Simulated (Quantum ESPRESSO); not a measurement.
# AlN (F-43m): modes at Γ and the response to a field, part 2 of 2

Aim: the zone-centre modes of AlN (F-43m).

Quantum ESPRESSO 7.5; DFT LDA, scalar-relativistic, plane waves, PseudoDojo norm-conserving pseudopotentials.

So far. Step 2 (A first look): A gap of 3.3 eV opens on this mesh, so the crystal is taken as an insulator; the start stands at -4.8 GPa. Step 4 (Ground state): The cell stands at 0.017 GPa, close enough for phonons. The relaxed cell has a = 4.333 Å (conventional setting).

## Step 5: Linear response at Γ

At q = 0 one unit cell holds all displacements; symmetry groups them into irreducible representations that are solved one by one. The response to a field gives ε∞ and the Born charges, which polar modes need.

Input file ph.in:

```
phonons
&INPUTPH
  prefix = 'x'
  outdir = './tmp'
  fildyn = 'g.dyn'
  tr2_ph = 1.0d-18
  epsil  = .true.
/
0.000000000000 0.000000000000 0.000000000000
```

Command:

```console
$ OMP_NUM_THREADS=1 mpirun -n 4 ph.x -nk 4 -in ph.in > ph.out
```

Log:

```text
[banners, grids, parts of the stress and lines that vanish by symmetry left out]
[banner, memory and clock lines left out]
Program PHONON v.7.5

     ./tmp/x.save/

     IMPORTANT: XC functional enforced from input :
     Exchange-correlation= PW
                           (   1   4   0   0   0   0   0)
     Any further DFT definition will be discarded
     Please, verify this is what you really want

     G-vector sticks info

     Reading collected, re-writing distributed wavefunctions in ./tmp/

     Number and degeneracy of irreps per q-point
       N         xq(1)         xq(2)         xq(3)   N irreps
       1   0.000000000   0.000000000   0.000000000       2
        3   3

     Calculation of q =    0.0000000   0.0000000   0.0000000

     phonons

     bravais-lattice index     =            2
     lattice parameter (alat)  =       8.1882  a.u.
     unit-cell volume          =     137.2466 (a.u.)^3
     number of atoms/cell      =            2
     number of atomic types    =            2
     kinetic-energy cut-off    =      92.0000  Ry
     charge density cut-off    =     368.0000  Ry
     convergence threshold     =      1.0E-18
     beta                      =       0.7000
     number of iterations used =            4
     Exchange-correlation= PW
                           (   1   4   0   0   0   0   0)

     celldm(1)=    8.18818  celldm(2)=    0.00000  celldm(3)=    0.00000
     celldm(4)=    0.00000  celldm(5)=    0.00000  celldm(6)=    0.00000

     crystal axes: (cart. coord. in units of alat)
               a(1) = ( -0.5000  0.0000  0.5000 )
               a(2) = (  0.0000  0.5000  0.5000 )
               a(3) = ( -0.5000  0.5000  0.0000 )

     reciprocal axes: (cart. coord. in units 2 pi/alat)
               b(1) = ( -1.0000 -1.0000  1.0000 )
               b(2) = (  1.0000  1.0000  1.0000 )
               b(3) = ( -1.0000  1.0000 -1.0000 )

     Atoms inside the unit cell:

     Cartesian axes

     site n.  atom      mass           positions (alat units)
        1  Al     26.9815   tau(    1) = (    0.00000    0.00000    0.00000  )
        2  N      14.0070   tau(    2) = (   -0.75000    0.75000    0.75000  )

     Computing dynamical matrix for
                    q = (   0.0000000   0.0000000   0.0000000 )

     25 Sym.Ops. (with q -> -q+G )

     G cutoff =  624.9746  (  16361 G-vectors)     FFT grid: ( 36, 36, 36)
     number of k points=    29
                       cart. coord. in units 2pi/alat
        k(    1) = (   0.0000000   0.0000000   0.0000000), wk =   0.0039062
        k(    2) = (  -0.1250000   0.1250000  -0.1250000), wk =   0.0312500
        k(    3) = (  -0.2500000   0.2500000  -0.2500000), wk =   0.0312500
        [... further k-points left out ...]

     PseudoPot. # 1 for Al read from file:
     ./pseudo/Al.upf
     Pseudo is Norm-conserving + core correction, Zval =  3.0
     Using radial grid of 1854 points,  6 beta functions with:
                l(1) =   0
                l(2) =   0
                l(3) =   1
                l(4) =   1
                l(5) =   2
                l(6) =   2

     PseudoPot. # 2 for N  read from file:
     ./pseudo/N.upf
     Pseudo is Norm-conserving + core correction, Zval =  5.0
     Using radial grid of 1058 points,  4 beta functions with:
                l(1) =   0
                l(2) =   0
                l(3) =   1
                l(4) =   1

     Mode symmetry, T_d (-43m)  point group:

     Electric field:
     Dielectric constant
     Born effective charges as d Force / d E

     Atomic displacements:
     There are    2 irreducible representations

     Representation     1      3 modes -  To be done

     Representation     2      3 modes -  To be done

     Alpha used in Ewald sum =   2.8000

     Electric Fields Calculation

      iter #   1   av.it.:   6.7
      thresh= 1.000E-02 alpha_mix =  0.700 |ddv_scf|^2 =  2.534E-08

      iter #   2   av.it.:  11.9
      thresh= 1.592E-05 alpha_mix =  0.700 |ddv_scf|^2 =  2.124E-10

      iter #   3   av.it.:  12.3
      thresh= 1.458E-06 alpha_mix =  0.700 |ddv_scf|^2 =  1.589E-11

      iter #   4   av.it.:  12.3
      thresh= 3.986E-07 alpha_mix =  0.700 |ddv_scf|^2 =  1.491E-13

      iter #   5   av.it.:  11.4
      thresh= 3.861E-08 alpha_mix =  0.700 |ddv_scf|^2 =  2.550E-16

      iter #   6   av.it.:  12.2
      thresh= 1.597E-09 alpha_mix =  0.700 |ddv_scf|^2 =  1.864E-18

      iter #   7   av.it.:  12.4
      thresh= 1.365E-10 alpha_mix =  0.700 |ddv_scf|^2 =  2.016E-20

     End of electric fields calculation

          Dielectric constant in cartesian axis

          (       4.500016576       0.000000000      -0.000000000 )
          (      -0.000000000       4.500016576      -0.000000000 )
          (      -0.000000000      -0.000000000       4.500016576 )

          Effective charges (d Force / dE) in cartesian axis without acoustic sum rule applied (asr)

           atom    1  Al    Mean Z*:        2.52837
      Ex  (        2.52837        0.00000       -0.00000 )
      Ey  (        0.00000        2.52837       -0.00000 )
      Ez  (       -0.00000       -0.00000        2.52837 )
           atom    2  N     Mean Z*:       -2.53148
      Ex  (       -2.53148       -0.00000       -0.00000 )
      Ey  (        0.00000       -2.53148        0.00000 )
      Ez  (        0.00000        0.00000       -2.53148 )

          Effective charges Sum: Mean:       -0.00311
             -0.00311        0.00000       -0.00000
             -0.00000       -0.00311        0.00000
             -0.00000        0.00000       -0.00311

          Effective charges (d Force / dE) in cartesian axis with asr applied:
           atom    1  Al    Mean Z*:        2.52993
      E*x (        2.52993        0.00000        0.00000 )
      E*y (        0.00000        2.52993       -0.00000 )
      E*z (       -0.00000       -0.00000        2.52993 )
           atom    2  N     Mean Z*:       -2.52993
      E*x (       -2.52993       -0.00000       -0.00000 )
      E*y (       -0.00000       -2.52993        0.00000 )
      E*z (        0.00000        0.00000       -2.52993 )

     Representation #   1 modes #   1   2   3

     Self-consistent Calculation

      iter #   1   av.it.:   8.0
      thresh= 1.000E-02 alpha_mix =  0.700 |ddv_scf|^2 =  5.681E-07

      iter #   2   av.it.:  12.4
      thresh= 7.537E-05 alpha_mix =  0.700 |ddv_scf|^2 =  5.323E-09

      iter #   3   av.it.:  12.4
      thresh= 7.296E-06 alpha_mix =  0.700 |ddv_scf|^2 =  8.194E-11

      iter #   4   av.it.:  12.5
      thresh= 9.052E-07 alpha_mix =  0.700 |ddv_scf|^2 =  7.449E-13

      iter #   5   av.it.:  12.3
      thresh= 8.631E-08 alpha_mix =  0.700 |ddv_scf|^2 =  1.886E-15

      iter #   6   av.it.:  12.2
      thresh= 4.343E-09 alpha_mix =  0.700 |ddv_scf|^2 =  1.883E-17

      iter #   7   av.it.:  12.3
      thresh= 4.340E-10 alpha_mix =  0.700 |ddv_scf|^2 =  2.084E-19

     End of self-consistent calculation

     Convergence has been achieved

     Representation #   2 modes #   4   5   6

     Self-consistent Calculation

      iter #   1   av.it.:   5.8
      thresh= 1.000E-02 alpha_mix =  0.700 |ddv_scf|^2 =  3.421E-09

      iter #   2   av.it.:  12.6
      thresh= 5.849E-06 alpha_mix =  0.700 |ddv_scf|^2 =  2.193E-10

      iter #   3   av.it.:  12.2
      thresh= 1.481E-06 alpha_mix =  0.700 |ddv_scf|^2 =  3.766E-12

      iter #   4   av.it.:  12.4
      thresh= 1.941E-07 alpha_mix =  0.700 |ddv_scf|^2 =  3.215E-14

      iter #   5   av.it.:  12.9
      thresh= 1.793E-08 alpha_mix =  0.700 |ddv_scf|^2 =  1.587E-16

      iter #   6   av.it.:  12.8
      thresh= 1.260E-09 alpha_mix =  0.700 |ddv_scf|^2 =  6.140E-18

      iter #   7   av.it.:  12.6
      thresh= 2.478E-10 alpha_mix =  0.700 |ddv_scf|^2 =  1.800E-20

     End of self-consistent calculation

     Convergence has been achieved

     Number of q in the star =    1
     List of q in the star:
          1   0.000000000   0.000000000   0.000000000

          Dielectric constant in cartesian axis

          (       4.500016576       0.000000000      -0.000000000 )
          (      -0.000000000       4.500016576      -0.000000000 )
          (      -0.000000000      -0.000000000       4.500016576 )

          Effective charges (d Force / dE) in cartesian axis without acoustic sum rule applied (asr)

           atom    1  Al    Mean Z*:        2.52837
      Ex  (        2.52837        0.00000       -0.00000 )
      Ey  (        0.00000        2.52837       -0.00000 )
      Ez  (       -0.00000       -0.00000        2.52837 )
           atom    2  N     Mean Z*:       -2.53148
      Ex  (       -2.53148       -0.00000       -0.00000 )
      Ey  (        0.00000       -2.53148        0.00000 )
      Ez  (        0.00000        0.00000       -2.53148 )

          Effective charges Sum: Mean:       -0.00311
             -0.00311        0.00000       -0.00000
             -0.00000       -0.00311        0.00000
             -0.00000        0.00000       -0.00311

          Effective charges (d Force / dE) in cartesian axis with asr applied:
           atom    1  Al    Mean Z*:        2.52993
      E*x (        2.52993        0.00000        0.00000 )
      E*y (        0.00000        2.52993       -0.00000 )
      E*z (       -0.00000       -0.00000        2.52993 )
           atom    2  N     Mean Z*:       -2.52993
      E*x (       -2.52993       -0.00000       -0.00000 )
      E*y (       -0.00000       -2.52993        0.00000 )
      E*z (        0.00000        0.00000       -2.52993 )

     Diagonalizing the dynamical matrix

     q = (    0.000000000   0.000000000   0.000000000 )

 **************************************************************************
     freq (    1) =       0.028379 [THz] =       0.946628 [cm-1]
     freq (    2) =       0.028379 [THz] =       0.946628 [cm-1]
     freq (    3) =       0.028379 [THz] =       0.946628 [cm-1]
     freq (    4) =      20.070952 [THz] =     669.494906 [cm-1]
     freq (    5) =      20.070952 [THz] =     669.494906 [cm-1]
     freq (    6) =      20.070952 [THz] =     669.494906 [cm-1]
 **************************************************************************

     Mode symmetry, T_d (-43m)  point group:

     freq (   1-   3) =          0.9  [cm-1]   --> T_2  G_15 P_4   I+R
     freq (   4-   6) =        669.5  [cm-1]   --> T_2  G_15 P_4   I+R
```

It took 30 s on 4 MPI ranks of Arm Neoverse V1, shared host.

This step gave:

```yaml
miss_of_the_charge_sum_rule: 0.003110 e
largest_acoustic_frequency_at_the_zone_centre_before_the_sum_rule: 0.95 cm⁻¹
highest_optical_zone_centre_mode_no_lo_to_term: 669.5 cm⁻¹
lowest_optical_zone_centre_mode: 669.5 cm⁻¹
mean_high_frequency_dielectric_constant: 4.5
largest_born_charge_in_size_third_of_the_trace: 2.531 e
```

Born charge (rows field, columns displacement), before the sum rule (e), principal values of the symmetric part by kind of site:

```tsv
atom	atoms with these values	low	middle	high	mean
Al1	1	2.53	2.53	2.53	2.53
N2	1	-2.53	-2.53	-2.53	-2.53
```

In full for Al1:

```
2.53 0.00 0.00
0.00 2.53 0.00
0.00 0.00 2.53
```

High-frequency dielectric tensor:

```
4.50 0.00 0.00
0.00 4.50 0.00
0.00 0.00 4.50
```

The acoustic modes at Γ come out as far as 0.9 cm⁻¹ from zero, where they should vanish, a small numerical error; the Born charges miss their sum rule by 0.0031 e, which is good.

## Step 6: Modes with the sum rule

A rigid shift of the crystal must cost nothing, but grids and finite bases break this; the acoustic sum rule is imposed before the matrix is diagonalised again. With Born charges the intensities follow, and the static dielectric tensor.

Input file dynmat.in:

```
&INPUT
  fildyn = 'g.dyn'
  asr    = 'simple'
  fileig = 'dynmat.eig'
  lperm  = .true.
/
```

Command:

```console
$ dynmat.x -in dynmat.in > dynmat.out
```

Log:

```text
[banner, memory and clock lines left out]
Program DYNMAT v.7.5

     Reading Dynamical Matrix from file g.dyn
     ...Force constants read
     ...epsilon and Z* read
     A direction for q was not specified:TO-LO splitting will be absent

     Polarizability (A^3 units)
     multiply by 0.461537 for Clausius-Mossotti correction
         5.664546   -0.000000   -0.000000
         0.000000    5.664546   -0.000000
        -0.000000   -0.000000    5.664546

     IR activities are in (D/A)^2/amu units

# mode   [cm-1]    [THz]      IR
    1      0.00    0.0000    0.0000
    2      0.00    0.0000    0.0000
    3      0.00    0.0000    0.0000
    4    669.49   20.0709   16.0153
    5    669.49   20.0709   16.0153
    6    669.49   20.0709   16.0153

Electronic dielectric permittivity tensor (relative, adimensional)
         4.500017   -0.000000   -0.000000
         0.000000    4.500017   -0.000000
        -0.000000   -0.000000    4.500017

 ... with zone-center polar mode contributions
         8.247081    0.000000    0.000000
         0.000000    8.247081    0.000000
         0.000000    0.000000    8.247081
```

Wall time 0.47 s (1 thread).

This step gave:

| Item | Value |
| --- | --- |
| mean static dielectric constant | 8.247 |

Unit eigenvectors of the mass-weighted matrix after the sum rule; no LO-TO term. The modes at Γ (shares of kinetic energy by element, %):

```tsv
mode	frequency (cm⁻¹)	symmetry	Al %	N %
1	0.0	acoustic	66	34
2	0.0	acoustic	66	34
3	0.0	acoustic	66	34
4	669.5	T2	34	66
5	669.5	T2	34	66
6	669.5	T2	34	66
```

Displacements in mode 6 (669.5 cm⁻¹), the largest set to 1:
```
Al1  0.00 -0.52  0.00
N2   0.00  1.00  0.00
```

Degenerate modes summed, no LO-TO term. Infrared lines, with heights relative to the strongest:

```tsv
position (cm⁻¹)	lines merged	label	IR intensity, relative
669	3	T2	100
```

Static dielectric tensor (ions relaxed, fixed cell):

```
8.25 0.00 0.00
0.00 8.25 0.00
0.00 0.00 8.25
```

The rule moves no optical mode by more than 0.1 cm⁻¹.

## Step 7: The LO-TO splitting (1 0 0)

A longitudinal polar mode sets up a macroscopic field that stiffens it; the term hangs on the direction from which q goes to zero.

Input file dynmat.in:

```
&INPUT
  fildyn = 'g.dyn'
  asr    = 'simple'
  fileig = 'dynmat.eig'
  q(1)   = 1.0
  q(2)   = 0.0
  q(3)   = 0.0
/
```

Command:

```console
$ dynmat.x -in dynmat.in > dynmat.out
```

Log:

```text
[banner, memory and clock lines left out]
Program DYNMAT v.7.5

     Reading Dynamical Matrix from file g.dyn
     ...Force constants read
     ...epsilon and Z* read

     Polarizability (A^3 units)
     multiply by 0.461537 for Clausius-Mossotti correction
         5.664546   -0.000000   -0.000000
         0.000000    5.664546   -0.000000
        -0.000000   -0.000000    5.664546

     IR activities are in (D/A)^2/amu units

# mode   [cm-1]    [THz]      IR
    1     -0.00   -0.0000    0.0000
    2      0.00    0.0000    0.0000
    3      0.00    0.0000    0.0000
    4    669.49   20.0709   16.0153
    5    669.49   20.0709   16.0153
    6    906.34   27.1713   16.0153
```

Wall time 0.47 s (1 thread).

Read from the output:

```yaml
highest_mode_moved_by_the_lo_to_term: 906.3 cm⁻¹
```

Zone-centre frequencies as printed; negative means imaginary. Modes:

```tsv
mode	frequency (cm⁻¹)
1	0
2	0
3	0
4	669.5
5	669.5
6	906.3
```

The field moves one mode, from 670 to 906 cm⁻¹; the others stay.

## Step 8: Outcome

| Item | Value |
| --- | --- |
| space group after relaxation | F-43m |
| volume per atom | 10.2 Å³ |
| gap on the k-mesh | 3.27 eV |
| highest optical zone-centre mode (no LO-TO term) | 669.5 cm⁻¹ |
| highest mode moved by the LO-TO term | 906.3 cm⁻¹ |
| mean high-frequency dielectric constant | 4.5 |
| largest Born charge in size (third of the trace) | 2.53 e |
| mean static dielectric constant | 8.25 |
| imaginary optical modes at the zone centre (no q mesh in this session) | none |

At the LDA level the optical modes of AlN (F-43m) at the zone centre (no LO-TO term) lie at 669 cm⁻¹. Along the directions run, the highest mode that the macroscopic field moves lies at 906 cm⁻¹. Lattice motion raises the mean dielectric constant from 4.5 to 8.247. The Born charge of Al is 2.528 e against a formal charge of +3, somewhat under it. The Lyddane-Sachs-Teller relation holds: (ωLO/ωTO)² is 1.83 and ε₀/ε∞ is 1.83. These are harmonic frequencies at zero temperature: anharmonic shifts and linewidths and thermal expansion are left out. The structure comes from a database and need not be the phase that is stable at ambient conditions.

[Host names and launcher messages were left out of these logs when they were recorded.]

[Logs are printed without paths, hosts, clocks, repeated set-up lines and the standing remarks that a program may print on its own settings, such as how far it seeks lower states.]

[Hosts, paths, dates, database ids (printed as entryN), source tags and the programs' standing remarks are cut or masked in the printed files.]
